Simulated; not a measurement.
# SiO2 (P3_221): Cl_O, q = +1, part 2 of 2

Wanted: the geometry of Cl_O at charge +1 in SiO2 (P3_221), and the states that it brings. We take a cell of 72 host atoms with 1 O taken out and 1 Cl put in.

Plane-wave PAW DFT, PBEsol, HSE06 and PBE0; relaxation and single points of a defect supercell at fixed charge in a uniform background.

So far: The structure; Relaxation, PBEsol.

## (3) Geometry, HSE06

Level of this step: plane-wave PAW DFT, HSE06; relaxation of all atoms of a supercell at fixed charge in a uniform background; PAW set soft_1.

A change of functional changes the forces, most of all where a carrier localises, so the structure is relaxed again under HSE06.

The sampling is now the zone centre alone.

qp1.hrelax/input.yaml reads:

```yaml
crystal:
  checkpoint: "../qp1.relax.run"
  host: checkpoint
total_charge: 1
basis:
  ecutwfc: 420
  xc_grid: 2
hamiltonian:
  xc: hse06
  pseudopotentials: { kind: paw, paw: { folder: soft_1 } }
kpoints:
  mp_grid: { grid: [1, 1, 1] }
scf:
  occupations: { method: fixed }
  max_iter: 100
output:
  forces: true
  charged_corrections:
    epsilon: [2.49, 2.49, 2.52]
    static_epsilon: [4.63, 4.63, 4.85]
    defect_position: [0.293754, 0.427321, 0.440657]
relax:
  f_tol: 0.03
  max_steps: 40
  escape_saddle: false
checkpoint:
  read: "../qp1.relax.run"
  write: "../qp1.hrelax.run"
  compress: false
  write_wavefunctions: true
  write_every: 100000
```

Started as:

```
dft run input.yaml --threads 8 --pin off --max-ram 18841MiB --backend cpu --events-out ev --progress --plain --runs-dir out
```

Numbers of over 12 decimals in the logs are rounded to 6 here.

The log of the run:

```text
[...]
Warning: checkpoint.read: hamiltonian.xc differs: saved pbesol, current hse06; the SCF iterates under this deck's functional from the saved state
crystal.checkpoint: the structure is that of <dir>, a `relax` run, at its step 8: its result, under pbesol at a charge of 1 e; 72 atoms read, 0 with a starting moment; this deck's functional is hse06; crystal.structure_sha256 for this input is
exact exchange: scf.exx.singularity resolves to wigner_seitz, which cuts the screened interaction at the faces of the exchange supercell's Wigner-Seitz cell, so that each pair interacts once, at the shortest of its separations (the periodic images that this [...]
[...]
davidson cushion auto → on  (no smearing: the cushion is to keep the highest requested band from converging to the state above it; pin scf.eigensolver.cushion to override)
Crystal: 72 atoms, lattice volume = 923.038 Å³
Basis set: ecut = 420 eV, 18049 PW (Γ), exchange–correlation on 144×144×150 points (8 copies of the dense FFT grid, shifted against one another)
Bands: 264, of which v1, the nominal top of the filled ones, is band 192 counted from 1 (191 counted from 0)
Symmetry: 1 space group operations
[...]
k-points: 1
[...]
iter 1 solved again at ethr=2.51e-4 eV; its pass at ethr=1.00e-1 eV (dr2=9.65e-1 eV) is discarded
[...]
SCF iter   9: F=-43093.667519 eV  HF=-43093.667519 eV  |F-HF|=7.73e-9  |Δ(HF+E_count)|=   7.02e-8  Δρ=1.26e-6  dr2=6.05e-9  ethr=6.59e-11  ⟨swp⟩=4.0  Hψ=798  notcnv=0
SCF 1 converged in 9 iterations: F = -43093.667519 eV  dr2 = 6.05e-9
[...]
Exchange kernel: α = 0.2500, screened, ω = 0.2079 Å⁻¹, Wigner–Seitz truncation, v(0) = 894.8054 eV·Å³, q-mesh 1×1×1, nearest image of the exchange supercell L = 9.90 Å, pair-density grid 45×45×54, without the augmentation charges, whose exchange is taken in [...]
Frozen-core exchange: fock
[...]
SCF iter   6: F=-43102.503767 eV  HF=-43102.503778 eV  |F-HF|=1.09e-5  |Δ(HF+E_count)|=   7.88e-5  Δρ=4.48e-5  dr2=2.18e-5  ethr=3.19e-8  ⟨swp⟩=4.0  Hψ=880  notcnv=0
SCF 2 stopped early in 6 iterations: F = -43102.503767 eV  dr2 = 2.18e-5
  Residual-converged pass: ⟨swp⟩=4.0  Hψ=830  notcnv=0  max |occ|·‖R‖ = 5.0e-6 eV (tolerance 6.7e-6 eV)  dr2=2.24e-5  dr2_onsite=5.48e-7  max |Δocc| = 0.0e0
hybrid outer 1: dexx = +1.351e-1 eV, tail = 1.71e-4 eV
SCF iter   1: F=—  HF=-43102.502677 eV  |F-HF|=—  |Δ(HF+E_count)|=         —  Δρ=3.34e-5  dr2=5.42e-6  ethr=2.23e-7  ⟨swp⟩=7.0  Hψ=710  notcnv=0
[...]
SCF iter   4: F=-43102.502679 eV  HF=-43102.502679 eV  |F-HF|=2.34e-8  |Δ(HF+E_count)|=   1.43e-7  Δρ=1.95e-6  dr2=2.78e-8  ethr=8.52e-11  ⟨swp⟩=4.0  Hψ=837  notcnv=0
SCF 3 converged in 4 iterations: F = -43102.502679 eV  dr2 = 2.78e-8
[...]
hybrid outer 2: dexx = +2.579e-6 eV, tail = 8.47e-8 eV, Δε = 1.38e-3 eV (about 3.22e-5 eV left of the loop's levels), ΔF = 1.98e-3 eV/Å (tail 3.43e-4)
relax step   1: F+E_penalty+E_count = -43102.50267942 eV  Δ(F+E_penalty+E_count) = +0.000e0 eV  max|allowed force component| = 2.738e-1 eV/Å  Δτ_max = 0.0000 Å  (19 SCF iters, accepted)
[...]
relax step   2: F+E_penalty+E_count = -43102.57270286 eV  Δ(F+E_penalty+E_count) = -7.002e-2 eV  max|allowed force component| = 2.085e-1 eV/Å  Δτ_max = 0.0257 Å  (8 SCF iters, dr2 threshold 4.69e-6 eV, accepted)
relax step   3: F+E_penalty+E_count = -43102.66249243 eV  Δ(F+E_penalty+E_count) = -8.979e-2 eV  max|allowed force component| = 5.807e-1 eV/Å  Δτ_max = 0.0336 Å  (11 SCF iters, dr2 threshold 2.72e-6 eV, accepted)
relax step   4: F+E_penalty+E_count = -43102.69760905 eV  Δ(F+E_penalty+E_count) = -3.512e-2 eV  max|allowed force component| = 5.663e-2 eV/Å  Δτ_max = 0.0356 Å  (10 SCF iters, dr2 threshold 1.00e-4 eV, accepted)
relax step   5: F+E_penalty+E_count = -43102.69761153 eV  Δ(F+E_penalty+E_count) = -2.480e-6 eV  max|allowed force component| = 5.583e-2 eV/Å  Δτ_max = 0.0000 Å  (6 SCF iters, accepted)
relax step   6: F+E_penalty+E_count = -43102.69818430 eV  Δ(F+E_penalty+E_count) = -5.728e-4 eV  max|allowed force component| = 9.556e-2 eV/Å  Δτ_max = 0.0046 Å  (9 SCF iters, accepted)
relax step   7: F+E_penalty+E_count = -43102.69977735 eV  Δ(F+E_penalty+E_count) = -1.593e-3 eV  max|allowed force component| = 8.107e-3 eV/Å  Δτ_max = 0.0149 Å  (9 SCF iters, dr2 threshold 8.87e-6 eV, accepted)
[...]
relax step   8: F+E_penalty+E_count = -43102.69977773 eV  Δ(F+E_penalty+E_count) = -3.802e-7 eV  max|allowed force component| = 8.830e-3 eV/Å  Δτ_max = 0.0000 Å  (5 SCF iters, accepted)
hybrid SCF converged: 2 outer / 5 inner (+0 warm-up), last move |dexx| = 3.89e-9 eV, tail = 5.96e-9 eV
Stability not checked: this state was not tested for a lower state beside it, because the functional holds exact exchange (a hybrid, or Hartree-Fock), whose exchange loop this test does not read (fock_operator; see scf.lower_state_search)
Free energy (F): -43102.699778 eV
[...]
Internal energy: -43102.699778 eV  (E = F + TS)
E sigma→0 (E₀):  -43102.699778 eV
Fermi energy:    1.177031 eV
[...]
--- Forces (eV/Å), atoms counted from 1 ---
  atom   1  Si    -0.00247595     0.00064404     0.00270557
  atom   2  Si    -0.00347605     0.00151374    -0.00199400
  [... 1 atom left out ...]
  atom   4  O      0.00046201     0.00022556    -0.00266301
  atom   5  Cl    -0.00014524    -0.00179700    -0.00822100
  [... 1 atom left out ...]
  atom   7  O     -0.00283231    -0.00144284    -0.00087103
  [... 3 atoms left out ...]
  atom  11  Si    -0.00305189     0.00159366     0.00068375
  [... 3 atoms left out ...]
  atom  15  O      0.00447125    -0.00459690    -0.00139583
  [... 1 atom left out ...]
  atom  17  O     -0.00728688    -0.00118756     0.00049732
  [... 3 atoms left out ...]
  atom  21  Si    -0.00236837     0.00120655     0.00581546
  [... 3 atoms left out ...]
  atom  25  O     -0.00302533     0.00225958    -0.00121704
  [... 1 atom left out ...]
  atom  27  O      0.00192514     0.00166716    -0.00418044
  [... 8 atoms left out ...]
  atom  36  O     -0.00014004     0.00022517     0.00365861
  [... 36 atoms left out ...]
  max |Σ_I F_I| component: 7.60e-4 eV/Å
[...]
--- Band table (eV) ---
[...]
guard bands above this table: 24 of the run's 264 bands. The solve was not asked for them (output.publish_guard_bands: true or output.eigenvalues: true publishes all)
--- Relaxed structure (8 steps of the walk, 8 accepted, 0 SCFs on fresh bases) ---
  F+E_penalty+E_count = -43102.69977773 eV   max|allowed force component| = 8.830e-3 eV/Å
  atoms:
    - { symbol: Si, position: [-0.001786, 0.232200, 0.163953] }
    - { symbol: Si, position: [0.267088, 0.270769, -0.001753] }
    [... 1 atom left out ...]
    - { symbol: O, position: [0.073041, 0.362009, 0.274896] }
    - { symbol: Cl, position: [0.354473, 0.463928, 0.445090] }
    [... 1 atom left out ...]
    - { symbol: O, position: [0.196553, 0.123457, 0.393413] }
    [... 3 atoms left out ...]
    - { symbol: Si, position: [0.258108, 0.230323, 0.511942] }
    [... 3 atoms left out ...]
    - { symbol: O, position: [0.130597, 0.204265, 0.610062] }
    [... 1 atom left out ...]
    - { symbol: O, position: [0.417426, 0.256381, 0.565900] }
    [... 3 atoms left out ...]
    - { symbol: Si, position: [0.224220, 0.518177, 0.312790] }
    [... 3 atoms left out ...]
    - { symbol: O, position: [0.197178, 0.636012, 0.392548] }
    [... 1 atom left out ...]
    - { symbol: O, position: [0.355053, 0.587208, 0.210440] }
    [... 8 atoms left out ...]
    - { symbol: O, position: [0.370963, 0.579903, 0.727624] }
    [... 36 atoms left out ...]
```

Wall time 5 min (8 threads of Arm Neoverse V1, shared host); peak memory 2.2 GiB.

The steps of the relaxation:

| step | energy less that of the first step (eV) | largest force component (eV/Å) |
| --- | --- | --- |
| 1 | 0.0000 | 0.2738 |
| 2 | -0.0700 | 0.2085 |
| 3 | -0.1598 | 0.5807 |
| 4 | -0.1949 | 0.0566 |
| 5 | -0.1949 | 0.0558 |
| 6 | -0.1955 | 0.0956 |
| 7 | -0.1971 | 0.0081 |
| 8 | -0.1971 | 0.0088 |

The atoms that moved most (Å):

| atom | dx | dy | dz | length |
| --- | --- | --- | --- | --- |
| O18 | 0.031 | 0.035 | 0.049 | 0.068 |
| O31 | 0.028 | 0.044 | -0.040 | 0.066 |
| O72 | 0.012 | 0.049 | 0.037 | 0.062 |
| O49 | 0.028 | 0.032 | -0.043 | 0.061 |
| O17 | -0.032 | -0.035 | 0.035 | 0.059 |
| O23 | 0.018 | -0.040 | -0.038 | 0.058 |
| O25 | 0.027 | -0.037 | 0.030 | 0.054 |
| O52 | 0.023 | -0.030 | 0.037 | 0.053 |

The largest force component ends at 0.0088 eV/Å, within the tolerance of 0.03 eV/Å. The energy fell by 0.20 eV.

Neighbours of Cl5 at the end:

| atom | distance (Å) |
| --- | --- |
| Si11 | 2.140 |
| Si21 | 2.171 |
| O17 | 2.760 |
| O27 | 2.829 |
| O25 | 2.881 |
| O7 | 2.974 |
| O15 | 3.007 |
| O4 | 3.065 |
| O61 | 3.093 |

## (4) Single point

This run also reports how far each state near the gap is spread.

qp1.hyb/input.yaml reads:

```yaml
crystal:
  checkpoint: "../qp1.hrelax.run"
  host: checkpoint
total_charge: 1
basis:
  ecutwfc: 420
  xc_grid: 2
hamiltonian:
  xc: hse06
  pseudopotentials: { kind: paw, paw: { folder: soft_1 } }
kpoints:
  mp_grid: { grid: [1, 1, 1] }
scf:
  occupations: { method: fixed }
  max_iter: 100
output:
  forces: true
  charged_corrections:
    epsilon: [2.49, 2.49, 2.52]
    static_epsilon: [4.63, 4.63, 4.85]
    defect_position: [0.293754, 0.427321, 0.440657]
  eigenvalues: true
  eigenstates: { localisation: true }
  populations: true
checkpoint:
  read: "../qp1.hrelax.run"
  write: "../qp1.hyb.run"
  compress: false
  write_wavefunctions: false
  write_every: 100000
```

The log of the run:

```text
[...]
Crystal: 72 atoms, lattice volume = 923.038 Å³
Basis set: ecut = 420 eV, 18049 PW (Γ), exchange–correlation on 144×144×150 points (8 copies of the dense FFT grid, shifted against one another)
Bands: 264, of which v1, the nominal top of the filled ones, is band 192 counted from 1 (191 counted from 0)
Symmetry: 1 space group operations
[...]
k-points: 1
[...]
Stability of the state it starts from, as read at its close in the unpolarized treatment: not read, because the functional holds exact exchange (a hybrid, or Hartree-Fock), whose exchange loop this test does not read (fock_operator)
[...]
Frozen-core exchange: fock
[...]
SCF iter   2: F=-43102.699778 eV  HF=-43102.699778 eV  |F-HF|=1.05e-9  |Δ(HF+E_count)|=   1.81e-9  Δρ=4.31e-7  dr2=1.20e-9  ethr=3.30e-12 (applied; sched 1.00e-12)  ⟨swp⟩=3.0  Hψ=747  notcnv=0
SCF 1 converged in 2 iterations: F = -43102.699778 eV  dr2 = 1.20e-9
[...]
atom  25  O     -0.00303605     0.00226219    -0.00121875
  [... 1 atom left out ...]
  atom  27  O      0.00192162     0.00166234    -0.00418111
  [... 8 atoms left out ...]
  atom  36  O     -0.00014587     0.00024273     0.00367712
  [... 36 atoms left out ...]
  max |Σ_I F_I| component: 6.10e-4 eV/Å
[...]
F Makov-Payne    = n/a  (the rows are of the electrons' constant alone; dft place-levels tells what screens the charge)
[...]
--- Band table (eV) ---
[...]
--- Löwdin populations: 72 sites ---
  site symbol       q [e]
     0     Si      2.1919
     1     Si      2.1952
  [... 1 atom left out ...]
     3      O      6.7631
     4     Cl      7.0193
  [... 1 atom left out ...]
     6      O      6.7638
  [... 3 atoms left out ...]
    10     Si      2.2891
  [... 3 atoms left out ...]
    14      O      6.7659
  [... 1 atom left out ...]
    16      O      6.7794
  [... 3 atoms left out ...]
    20     Si      2.2873
  [... 3 atoms left out ...]
    24      O      6.7675
  [... 1 atom left out ...]
    26      O      6.7722
  [... 8 atoms left out ...]
    35      O      6.7900
  [... 36 atoms left out ...]
  spilling = 0.013834 (of n_electrons = 384.000000)
[key lines of the parts left out:]
Free energy (F): -43102.699778 eV
Fermi energy:    1.177031 eV
```

It took 40 s on 8 threads; peak memory 2.3 GiB; 4.8 min of CPU time.

From eigenstates.tsv, first k-point; energies on the run's zero. The participation number counts the atoms that a state is spread over, of 72; bands count from 0.

| spin | band | energy (eV) | occupation | participation | largest share on | share |
| --- | --- | --- | --- | --- | --- | --- |
| both | 186 | 1.000 | 2.00 | 29.9 | O24 | 0.06 |
| both | 187 | 1.056 | 2.00 | 26.7 | O61 | 0.08 |
| both | 188 | 1.074 | 2.00 | 32.4 | O61 | 0.06 |
| both | 189 | 1.139 | 2.00 | 28.0 | O70 | 0.07 |
| both | 190 | 1.157 | 2.00 | 24.5 | O68 | 0.10 |
| both | 191 | 1.177 | 2.00 | 29.6 | O36 | 0.06 |
| both | 192 | 8.792 | 0.00 | 57.2 | Cl5 | 0.04 |
| both | 193 | 9.855 | 0.00 | 5.7 | Cl5 | 0.31 |
| both | 194 | 10.065 | 0.00 | 6.5 | Si21 | 0.28 |
| both | 195 | 10.681 | 0.00 | 31.5 | Si11 | 0.08 |
| both | 196 | 10.813 | 0.00 | 39.1 | Si21 | 0.06 |

Under HSE06 at the zone centre alone, the highest filled state is spread over 30 of 72 atoms, and the lowest empty one, 7.61 eV above it, is spread over 57 of 72 atoms.

Löwdin populations of the atoms near the centre, and their excess over far atoms of the same element, which can also hold differences between inequivalent host sites (the log counts sites from 0):

| atom | distance from the centre (Å) | electrons | excess |
| --- | --- | --- | --- |
| Cl5 | 0.53 | 7.019 | - |
| Si21 | 1.96 | 2.287 | 0.091 |
| Si11 | 1.96 | 2.289 | 0.093 |
| O4 | 2.65 | 6.763 | -0.021 |
| O15 | 2.70 | 6.766 | -0.018 |
| O7 | 2.71 | 6.764 | -0.020 |
| O25 | 2.73 | 6.767 | -0.016 |
| O27 | 2.86 | 6.772 | -0.012 |

## (5) Single point on the relaxed structure

The energy is taken again at one point at (¼, ¼, ¼), on the same structure.

The sampling is now one point at (¼, ¼, ¼).

qp1.hybq/input.yaml, as its differences from qp1.hyb/input.yaml of step 4:

```diff
@@ -11,3 +11,3 @@
 kpoints:
-  mp_grid: { grid: [1, 1, 1] }
+  mp_grid: { grid: [1, 1, 1], shift: [0.25, 0.25, 0.25] }
 scf:
@@ -22,7 +22,5 @@
   eigenvalues: true
-  eigenstates: { localisation: true }
-  populations: true
 checkpoint:
   read: "../qp1.hrelax.run"
-  write: "../qp1.hyb.run"
+  write: "../qp1.hybq.run"
   compress: false
```

The log of the run:

```text
[...]
Warning: kpoints.mp_grid.shift: disabling space-group detection — at a shift other than 0 and half a step a hybrid functional's run that is held to the crystal's symmetry can end above its lowest state, and by default nothing tells of it, so the full k-mesh [...]
[...]
Crystal: 72 atoms, lattice volume = 923.038 Å³
Basis set: ecut = 420 eV, 18049 PW (Γ), exchange–correlation on 144×144×150 points (8 copies of the dense FFT grid, shifted against one another)
Bands: 264, of which v1, the nominal top of the filled ones, is band 192 counted from 1 (191 counted from 0)
Symmetry: 1 space group operations
k-points: 1
[...]
SCF iter   4: F=-43093.374567 eV  HF=-43093.374762 eV  |F-HF|=1.95e-4  |Δ(HF+E_count)|=   2.08e-3  Δρ=2.19e-4  dr2=3.36e-4  ethr=7.69e-8  ⟨swp⟩=4.0  Hψ=1463  notcnv=0
SCF 1 stopped early in 4 iterations: F = -43093.374567 eV  dr2 = 3.36e-4
[...]
Frozen-core exchange: fock
[...]
E sigma→0 (E₀):  -43102.744971 eV
Fermi energy:    1.151159 eV
[...]
--- Forces (eV/Å), atoms counted from 1 ---
  atom   1  Si    -0.00073628     0.00477729     0.00194541
  atom   2  Si    -0.00267501     0.00198909    -0.00241402
  [... 1 atom left out ...]
  atom   4  O      0.00807723    -0.01613082    -0.00730090
  atom   5  Cl     0.00639426     0.00088814     0.00456733
  [... 1 atom left out ...]
  atom   7  O     -0.00432666    -0.00464766    -0.01185602
  [... 3 atoms left out ...]
  atom  11  Si    -0.00037331     0.00415705     0.00123015
  [... 3 atoms left out ...]
  atom  15  O      0.00580292     0.00454164    -0.00050785
  [... 1 atom left out ...]
  atom  17  O     -0.00802288    -0.01086757    -0.00269799
  [... 3 atoms left out ...]
  atom  21  Si    -0.00614966     0.00979351     0.00395856
  [... 3 atoms left out ...]
  atom  25  O     -0.00196632     0.00143391    -0.01144877
  [... 1 atom left out ...]
  atom  27  O     -0.01199913     0.00431049    -0.00557333
  [... 8 atoms left out ...]
  atom  36  O     -0.01569904     0.00210765     0.00376010
  [... 36 atoms left out ...]
  max |Σ_I F_I| component: 4.86e-4 eV/Å
[...]
--- Band table (eV) ---
[...]
[key lines of the parts left out:]
Free energy (F): -43102.744971 eV
```

The job ended after 2.6 min (8 threads; peak memory 2.8 GiB).

Under HSE06 at one point at (¼, ¼, ¼) the largest force component on this structure is 0.02 eV/Å. Filled and empty levels lie 8.32 eV apart.

## (6) Single point, PBE0

PBE0 on the same structure is run to see how far the result rests on the functional; the sampling changes too, to the zone centre alone, so differences hold both changes.

The sampling is now the zone centre alone.

qp1.hyb2/input.yaml, as its differences from qp1.hybq/input.yaml of step 5:

```diff
@@ -8,6 +8,6 @@
 hamiltonian:
-  xc: hse06
+  xc: pbe0
   pseudopotentials: { kind: paw, paw: { folder: soft_1 } }
 kpoints:
-  mp_grid: { grid: [1, 1, 1], shift: [0.25, 0.25, 0.25] }
+  mp_grid: { grid: [1, 1, 1] }
 scf:
@@ -24,3 +24,3 @@
   read: "../qp1.hrelax.run"
-  write: "../qp1.hybq.run"
+  write: "../qp1.hyb2.run"
   compress: false
```

The log of the run:

```text
[...]
Warning: checkpoint.read: hamiltonian.xc differs: saved hse06, current pbe0; the SCF iterates under this deck's functional from the saved state
Warning: checkpoint.read: where the exact-exchange loop starts from the saved orbitals it accepts no state on its first cycle, because this run solves another Hamiltonian than the state is shown to have been converged in: a small first step does not show that [...]
[...]
Crystal: 72 atoms, lattice volume = 923.038 Å³
Basis set: ecut = 420 eV, 18049 PW (Γ), exchange–correlation on 144×144×150 points (8 copies of the dense FFT grid, shifted against one another)
Bands: 264, of which v1, the nominal top of the filled ones, is band 192 counted from 1 (191 counted from 0)
Symmetry: 1 space group operations
[...]
k-points: 1
[...]
Frozen-core exchange: fock
[...]
E sigma→0 (E₀):  -43111.262876 eV
Fermi energy:    0.770563 eV
[...]
--- Forces (eV/Å), atoms counted from 1 ---
  atom   1  Si    -0.00272712    -0.00093526     0.00128234
  atom   2  Si    -0.00296221     0.00251508    -0.00212118
  [... 1 atom left out ...]
  atom   4  O      0.00754886     0.00616670    -0.00450819
  atom   5  Cl    -0.00140945     0.00119862    -0.00630259
  [... 1 atom left out ...]
  atom   7  O      0.00459433     0.00226615     0.00647271
  [... 3 atoms left out ...]
  atom  11  Si    -0.00218800    -0.00524384     0.00339826
  [... 3 atoms left out ...]
  atom  15  O      0.00753357     0.00081418    -0.00837069
  [... 1 atom left out ...]
  atom  17  O     -0.01333572    -0.00426910     0.00158618
  [... 3 atoms left out ...]
  atom  21  Si    -0.00891815     0.00293597    -0.00020774
  [... 3 atoms left out ...]
  atom  25  O      0.00563083     0.00002559    -0.00300869
  [... 1 atom left out ...]
  atom  27  O     -0.00310521     0.00359392     0.00276901
  [... 8 atoms left out ...]
  atom  36  O     -0.00394755     0.00465562     0.00572650
  [... 36 atoms left out ...]
  max |Σ_I F_I| component: 5.67e-4 eV/Å
[...]
--- Band table (eV) ---
[...]
[key lines of the parts left out:]
Free energy (F): -43111.262876 eV
```

It took 52 s on 8 threads; peak memory 2.3 GiB; 6.4 min of CPU time.

Under PBE0 at the zone centre alone the largest force component on this structure is 0.01 eV/Å. Filled and empty levels lie 8.39 eV apart, against 7.61 eV under HSE06 at the same k-points.

## (7) Results

| Quantity | Value |
| --- | --- |
| charge | +1 |
| total moment | none, the run has no spin polarisation |
| energy gained in the first finished relaxation of this state as set up | 10.98 eV, from the randomly displaced start |
| largest displacement from the ideal sites (HSE06) | 0.52 Å, counted against the far atoms |
| neighbours of Cl5 (HSE06) | Si 2.14, Si 2.17, O 2.76, O 2.83, O 2.88, O 2.97, O 3.01 Å |
| move of Cl5 off its site | 0.52 Å |
| highest filled state at the first k-point | spread over 30 of 72 atoms |
| lowest empty state at the first k-point | 7.61 eV above it, spread over 57 of 72 atoms |

What this shows: At charge +1 the cell relaxes by 10.98 eV from its start (a figure that depends in part on that start) in its first finished relaxation; after the last one (HSE06) atoms stand up to 0.52 Å from the ideal sites; at the first k-point the highest filled state is spread over 30 of 72 atoms and the lowest empty one lies 7.61 eV above it. The energy fell by 10.980 eV from the randomly displaced start; against the sites as typed, Cl5 ends farthest off, by 0.53 Å, once the mean shift is taken out. Under HSE06, from the first step to the last the energy fell by 0.197 eV, and the largest move was 0.07 Å (O18). Keep in mind: sampling at the zone centre alone can move energies of charged and open-shell states by tenths of an eV or more in cells of this size; the structures are those of HSE06.

[Logs are printed without paths, hosts, clocks, repeated set-up lines and the standing remarks that a program may print on its own settings, such as how far it seeks lower states.]

[Hosts, paths, dates, database ids (printed as entryN), source tags and the programs' standing remarks are cut or masked in the printed files.]

[A defect's name tells the site on which it was built; relaxed atoms can leave that site.]

[For some hosts the program warned that the k-mesh of the response run may be too coarse for force constants and the static dielectric constant; such warnings are not shown here.]
